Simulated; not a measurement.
# The self-interstitial Li_i (8-fold void) in Li9S3N (Pm-3m) at charge +1, part 2 of 2

How does the lattice of Li9S3N (Pm-3m) respond to Li_i (8-fold void) at charge +1, and which states lie at the filling edge? The model is a cell of 104 host atoms with 1 Li put in.

Plane-wave PAW DFT, PBEsol; relaxation and single points of a defect supercell at fixed charge in a uniform background.

So far: Set-up; Relaxation, PBEsol.

## Step 3: Single point

Level of this step: plane-wave PAW DFT, PBEsol; single point of a charged defect supercell on the structure relaxed with PBEsol.

The relaxed structure is kept and the sampling changed to a 2×2×2 shifted mesh. This run also reports how far each state near the gap is spread.

The sampling is now a 2×2×2 shifted mesh.

Contents of qp1.point/input.yaml:

```yaml
crystal:
  checkpoint: "../qp1.relax.run"
  host: checkpoint
total_charge: 1
basis:
  ecutwfc: 420
  xc_grid: 2
hamiltonian:
  xc: pbesol
kpoints:
  mp_grid: { grid: [2, 2, 2], shift: [0.5, 0.5, 0.5] }
scf:
  occupations: { method: fermi_dirac, width: 0.01 }
  max_iter: 60
output:
  forces: true
  eigenvalues: true
  charged_corrections:
    epsilon: 4.54
    static_epsilon: 11.18
    defect_position: [0.0, 0.0, 0.25]
  eigenstates: { localisation: true }
  populations: true
  band_densities: [{ bands: [v1, v1] }, { bands: [c1, c1] }]
  write_density: true
  write_potential: true
  volumetric_format: npy
checkpoint:
  read: "../qp1.relax.run"
  write: "../qp1.point.run"
  compress: false
  write_wavefunctions: false
  write_every: 100000
```

Launch:

```console
$ dft run input.yaml --threads 4 --pin off --max-ram 7536MiB --backend cpu --events-out ev --progress --plain --runs-dir out
```

Numbers of over 12 decimals in the logs are rounded to 6 here.

Log:

```text
[...]
crystal.checkpoint: the structure is that of <dir>, a `relax` run, at its step 4: its result, under pbesol at a charge of 1 e; 105 atoms read, 0 with a starting moment; crystal.structure_sha256 for this input is
[...]
Crystal: 105 atoms, lattice volume = 1298.402 Å³
Basis set: ecut = 420 eV, 25413 PW (Γ), exchange–correlation on 150×150×150 points (8 copies of the dense FFT grid, shifted against one another)
Bands: 306, of which v1, the nominal top of the filled ones, is band 201 counted from 1 (200 counted from 0)
Symmetry: 1 space group operations
[...]
k-points: 4 of 8 (time reversal used)
[...]
Stability of the state it starts from, as read at its close in the unpolarized treatment: not read negative (Ritz values of 1 − χ₀K, real part plus size of imaginary part, from 1.1 to 1.9, by its mixing steps under no symmetry)
[...]
iter 1 solved again at ethr=2.66e-7 eV; its pass at ethr=3.10e-3 eV (dr2=1.07e-3 eV) is discarded
[...]
SCF iter   6: F=-39200.002481 eV  HF=-39200.002481 eV  |F-HF|=4.00e-10  |Δ(HF+E_count)|=   4.66e-9  Δρ=2.40e-7  dr2=9.58e-10  ethr=1.57e-12  ⟨swp⟩=4.0  Hψ=4832  notcnv=0
SCF 1 converged in 6 iterations: F = -39200.002481 eV  dr2 = 9.58e-10
[...]
SCF converged after 6 iterations
Free energy (F): -39200.002481 eV
[...]
Internal energy: -39200.002481 eV  (E = F + TS)
E sigma→0 (E₀):  -39200.002481 eV
Fermi energy:    5.170577 eV
[...]
--- Forces (eV/Å), atoms counted from 1 ---
  atom   1  Li    -0.00394985    -0.00594693    -0.00758244
  atom   2  Li    -0.00286070    -0.00248556    -0.00780285
  [... 6 atoms left out ...]
  atom   9  Li     0.00411874     0.00516030     0.00940677
  [... 1 atom left out ...]
  atom  11  S      0.00202913    -0.00112013     0.00020557
  [... 18 atoms left out ...]
  atom  30  Li     0.00659324     0.00486352     0.00772316
  [... 3 atoms left out ...]
  atom  34  Li    -0.00555059    -0.00604814    -0.00951213
  [... 18 atoms left out ...]
  atom  53  Li    -0.00637732    -0.00574894    -0.00969489
  [... 3 atoms left out ...]
  atom  57  Li     0.00468228     0.00615498     0.00697707
  [... 23 atoms left out ...]
  atom  81  Li     0.00383704     0.00249193     0.01040085
  [... 2 atoms left out ...]
  atom  84  Li    -0.00261339    -0.00404421    -0.00774375
  [... 20 atoms left out ...]
  atom 105  Li    -0.00049814     0.00037303    -0.00035204
  max |Σ_I F_I| component: 2.24e-6 eV/Å
--- Charged-cell corrections in eV (Makov–Payne, q = +1.000 e, ε = 4.540 of the electrons, 11.180 with the ions) ---
[...]
E_corr1          = +0.412447  (monopole, q²α_M/2εL)
  F Makov-Payne    = n/a  (the rows are of the electrons' constant alone; dft place-levels tells what screens the charge)
[...]
--- Band table (eV) ---
[...]
[... further k-points left out ...]
--- Löwdin populations: 105 sites ---
  site symbol       q [e]
     0     Li      2.3601
     1     Li      2.3641
  [... 6 atoms left out ...]
     8     Li      2.3641
  [... 1 atom left out ...]
    10      S      7.0715
  [... 18 atoms left out ...]
    29     Li      2.3639
  [... 3 atoms left out ...]
    33     Li      2.3639
  [... 18 atoms left out ...]
    52     Li      2.3639
  [... 3 atoms left out ...]
    56     Li      2.3639
  [... 23 atoms left out ...]
    80     Li      2.3641
  [... 2 atoms left out ...]
    83     Li      2.3640
  [... 20 atoms left out ...]
   104     Li      2.3744
  spilling = 0.015810 (of n_electrons = 402.000000)
--- Band densities, each state counted as filled ---
  window                                       electrons  max residual (eV)  cut levels
  bands: [v1, v1]                               2.000000            6.8e-10           0
  bands: [c1, c1]                               2.000000             3.2e-6           0
```

Elapsed: 3.7 min, on 4 threads of Arm Neoverse V1, shared host; peak memory 5.3 GiB; 14 min of CPU time.

Under PBEsol at a 2×2×2 shifted mesh the largest force component on this structure is 0.01 eV/Å.

States next to the filling edge at the first k-point, on the run's own zero (eigenstates.tsv). The participation number counts the atoms that a state is spread over, of 105; bands count from 0.

```csv
spin,band,energy (eV),occupation,participation,largest share on,share
both,195,3.544,2.00,15.1,N39,0.13
both,196,3.555,2.00,17.7,N91,0.13
both,197,3.606,2.00,15.4,N104,0.14
both,198,3.617,2.00,12.1,N91,0.18
both,199,3.674,2.00,22.1,N78,0.09
both,200,3.679,2.00,20.5,N104,0.11
both,201,6.658,0.00,89.9,Li30,0.02
both,202,6.678,0.00,88.9,Li105,0.02
both,203,7.094,0.00,57.0,Li33,0.04
both,204,7.487,0.00,86.0,Li22,0.02
both,205,7.530,0.00,98.4,Li2,0.01
```

Under PBEsol at the first k-point of a 2×2×2 shifted mesh, the highest filled state is spread over 21 of 105 atoms, and the lowest empty one, 2.98 eV above it, is spread over 90 of 105 atoms.

Löwdin populations of the atoms near the centre, and their excess over far atoms of the same element, which can also hold differences between inequivalent host sites (the log counts sites from 0):

```
 atom  distance from the centre (Å)  electrons  excess
Li105                          0.00      2.374   0.014
  Li9                          2.42      2.364   0.003
  Li2                          2.43      2.364   0.003
 Li53                          2.43      2.364   0.003
 Li34                          2.43      2.364   0.003
 Li81                          2.43      2.364   0.003
 Li57                          2.43      2.364   0.003
 Li30                          2.43      2.364   0.003
```

Smooth density of the highest filled band in the ac plane at fractional y = 0.000, through the centre, with atoms of S and N and Li within 0.45 Å of it.

Ten steps, logarithmic in the rise over the least value, from '0' (0.00 Å⁻³) to '9' (0.10 Å⁻³), each cell a mean:
```
6421000000023689853210000001257
4310000000013567642100000001234
2100000000012344432000000000112
0000001111000122211000122100000
0000011232100001000001233210000
0000011112100000000011102210000
0000012221100000000012222100000
0000012221000011110001222100000
1100001110000223332100111000001
3221000000001345553200000000012
6532000000012468864310000000134
7642000000013579974210000001246
6531000000023689853210000001257
5320000000023577643100000001235
2110000000012344432100000000122
1000001211001222211000122100001
0000012332100001000000233210000
0000011012100000000001101210000
0000122221000000000001222110000
0000012321000011110001222100000
1110001110001223332100011000001
3321000000001345653200000000013
6532000000012468874310000000135
7632000000013579974210000001246
```
Columns run along a (10.9 Å), rows up along c (10.9 Å). Atoms in or near the plane, at fractional coordinates: S at (0.24, 0.25), N at (0.00, 0.00), S at (0.25, 0.75), N at (0.00, 0.50), S at (0.76, 0.25), N at (0.50, 0.00), S at (0.75, 0.75), N at (0.50, 0.50), Li at (0.00, 0.25).

Smooth density of the lowest empty band in the ac plane at fractional y = 0.000, through the centre, with atoms of S and N and Li within 0.45 Å of it.

Values in units of 1e-3 Å⁻³, 13 rows by 16 columns, each cell a mean:
```
0.8 1.8 5.2 7.6 7.5 5.5 2.3 1.2 1.0 1.6 4.6 7.2 7.8 6.2 2.6 1.1
0.0 0.7 2.5 3.4 3.4 2.7 1.2 0.1 0.0 0.7 2.3 3.3 3.5 2.9 1.2 0.1
0.0 0.1 0.5 1.9 1.9 0.8 0.1 0.0 0.0 0.1 0.4 1.8 1.9 0.8 0.1 0.0
0.0 0.0 0.6 2.5 2.3 1.1 0.0 0.0 0.0 0.0 0.5 2.4 2.4 1.2 0.0 0.0
0.0 0.5 1.6 2.2 2.3 1.7 0.8 0.1 0.0 0.5 1.5 2.2 2.3 1.8 0.8 0.1
0.3 1.5 4.8 6.8 6.7 5.1 2.1 0.5 0.4 1.4 4.3 6.4 6.9 5.6 2.3 0.5
2.4 2.4 5.9 8.7 8.5 6.0 2.5 2.7 2.8 2.0 4.9 8.0 8.8 6.9 3.0 2.7
0.2 1.4 4.8 6.7 6.4 4.8 1.9 0.3 0.2 1.2 4.0 6.1 6.7 5.6 2.2 0.3
0.0 0.3 1.1 1.8 1.7 1.0 0.5 0.1 0.0 0.3 0.9 1.5 1.9 1.3 0.5 0.1
0.0 0.0 1.0 2.6 3.6 1.5 0.0 0.0 0.0 0.0 0.6 3.8 2.4 1.8 0.1 0.0
0.0 0.2 0.6 1.6 1.7 0.6 0.2 0.0 0.0 0.2 0.5 1.5 1.7 0.9 0.2 0.0
0.1 1.1 3.8 5.3 5.0 3.8 1.6 0.2 0.1 1.0 3.3 4.8 5.3 4.5 1.8 0.2
2.1 2.3 5.9 8.6 8.4 5.9 2.4 2.2 2.2 1.9 4.9 7.9 8.8 7.0 3.0 2.2
```
Columns run along a (10.9 Å), rows up along c (10.9 Å). Atoms in or near the plane, at fractional coordinates: S at (0.24, 0.25), N at (0.00, 0.00), S at (0.25, 0.75), N at (0.00, 0.50), S at (0.76, 0.25), N at (0.50, 0.00), S at (0.75, 0.75), N at (0.50, 0.50), Li at (0.00, 0.25).

Electrostatic potential energy in the ac plane at fractional y = 0.000, through the centre, with atoms of S and N and Li within 0.45 Å of it. With pseudopotentials it is smooth inside the atoms' cores, unlike the true potential.

Ten even steps from '_' (-35 eV) to '@' (8 eV), each cell a mean:
```
__--@@@@@@@@@@@@@@@@@@@@@@@@--__..**@@@@@@@@@@@@@@@@@@@@@@##..
%%@@@@@@@@@@@@@@@@@@@@@@@@@@@@%%%%@@@@@@@@@@@@@@@@@@@@@@@@@@%%
@@@@@@@@@@@@@@@@@@@@@@@@@@@@@@@@@@@@@@@@@@@@@@@@@@@@@@@@@@@@@@
@@@@@@@@@@@@%%%%%%%%@@@@@@@@@@@@@@@@@@@@@@@@%%%%%%@@@@@@@@@@@@
@@@@@@@@@@%%==::..==%%@@@@@@@@@@@@@@@@@@@@**::..::**@@@@@@@@@@
@@@@@@@@@@**....::__**@@@@@@@@@@@@@@@@@@%%--__::__--%%@@@@@@@@
@@@@@@@@@@##::__....##@@@@@@@@@@@@@@@@@@%%==__..__==%%@@@@@@@@
@@@@@@@@@@%%##====##%%@@@@@@@@@@@@@@@@@@@@%%++==++%%@@@@@@@@@@
@@@@@@@@@@@@@@@@@@@@@@@@@@@@@@@@@@@@@@@@@@@@@@@@@@@@@@@@@@@@@@
@@@@@@@@@@@@@@@@@@@@@@@@@@@@@@@@@@@@@@@@@@@@@@@@@@@@@@@@@@@@@@
++##@@@@@@@@@@@@@@@@@@@@@@@@##==++%%@@@@@@@@@@@@@@@@@@@@@@@@**
__::%%@@@@@@@@@@@@@@@@@@@@%%..____++@@@@@@@@@@@@@@@@@@@@@@++__
__::%%@@@@@@@@@@@@@@@@@@@@@@--__..**@@@@@@@@@@@@@@@@@@@@@@**__
##%%@@@@@@@@@@@@@@@@@@@@@@@@@@##%%@@@@@@@@@@@@@@@@@@@@@@@@@@%%
@@@@@@@@@@@@@@@@@@@@@@@@@@@@@@@@@@@@@@@@@@@@@@@@@@@@@@@@@@@@@@
@@@@@@@@@@@@%%%%%%@@@@@@@@@@@@@@@@@@@@@@@@@@%%%%%%@@@@@@@@@@@@
++##%%@@@@##--..::++%%@@@@@@@@@@@@@@@@@@@@##--..::++%%@@@@%%**
__--##@@%%==__::....##@@@@@@@@@@@@@@@@@@@@++__::....##@@%%**::
::++%%@@@@++....__--%%@@@@@@@@@@@@@@@@@@@@**....__::##@@%%**--
##%%%%@@@@%%**==++##@@@@@@@@@@@@@@@@@@@@@@%%**==++##@@@@@@%%##
@@@@@@@@@@@@@@@@@@@@@@@@@@@@@@@@@@@@@@@@@@@@@@@@@@@@@@@@@@@@@@
@@@@@@@@@@@@@@@@@@@@@@@@@@@@@@@@@@@@@@@@@@@@@@@@@@@@@@@@@@@@@@
--**@@@@@@@@@@@@@@@@@@@@@@@@##==++%%@@@@@@@@@@@@@@@@@@@@@@%%==
__..%%@@@@@@@@@@@@@@@@@@@@%%..____++@@@@@@@@@@@@@@@@@@@@@@++__
```
Columns run along a (10.9 Å; values clipped at the 3rd and 97th percentile), rows up along c (10.9 Å). Atoms in or near the plane, at fractional coordinates: S at (0.24, 0.25), N at (0.00, 0.00), S at (0.25, 0.75), N at (0.00, 0.50), S at (0.76, 0.25), N at (0.50, 0.00), S at (0.75, 0.75), N at (0.50, 0.50), Li at (0.00, 0.25).

From the caveats of place-levels on the PBEsol run of this state at a 2×2×2 shifted mesh, each cut to its opening words:

- charge +1: it parts from the run at its places by a charge that spreads by about 5.3 Å along one vector (1.9 Å or more is wide), by its potential at epsilon 4.54, taken [...]
- charge +1: its displacements don't fall off away from the defect: farther atoms stand 0.015 Å off the host's places

## Step 4: Results

```
charge                                                                 : +1
total moment                                                           : none, the run has no spin polarisation
energy gained in the first finished relaxation of this state as set up : 1.43 eV, from the start as set up
largest displacement from the places given at the start                : 0.16 Å
neighbours of Li105                                                    : Li 2.43, Li 2.43, Li 2.43, Li 2.43, Li 2.43, Li 2.43, Li 2.43, Li 2.43 Å
highest filled state at the first k-point                              : spread over 21 of 105 atoms
lowest empty state at the first k-point                                : 2.98 eV above it, spread over 90 of 105 atoms
```

At charge +1 the cell relaxes by 1.43 eV from its start (a figure that depends in part on that start) in its first finished relaxation; after the last one (PBEsol) atoms stand up to 0.16 Å from the places given at the start; at the first k-point the highest filled state is spread over 21 of 105 atoms and the lowest empty one lies 2.98 eV above it. place-levels (PBEsol) holds charge +1 at 0 μB, and puts (+1/0) at 2.44 eV (with band filling) above the valence top, with a gap of 2.37 eV. The energy fell by 1.433 eV from the randomly displaced start; against the sites as typed, Li53 ends farthest off, by 0.16 Å, once the mean shift is taken out. Against a neutral run at the same places, place-levels reads the difference in charge as wide (5.27 Å where it is widest against the cell, wide from 1.89 Å); the carrier so read can be that of either run. What this leaves open: PBEsol makes the gap too small and tends to spread out bound carriers.

[Logs are printed without paths, hosts, clocks, repeated set-up lines and the standing remarks that a program may print on its own settings, such as how far it seeks lower states.]

[Hosts, paths, dates, database ids (printed as entryN), source tags and the programs' standing remarks are cut or masked in the printed files.]

[A defect's name tells the site on which it was built; relaxed atoms can leave that site.]

[For some hosts the program warned that the k-mesh of the response run may be too coarse for force constants and the static dielectric constant; such warnings are not shown here.]
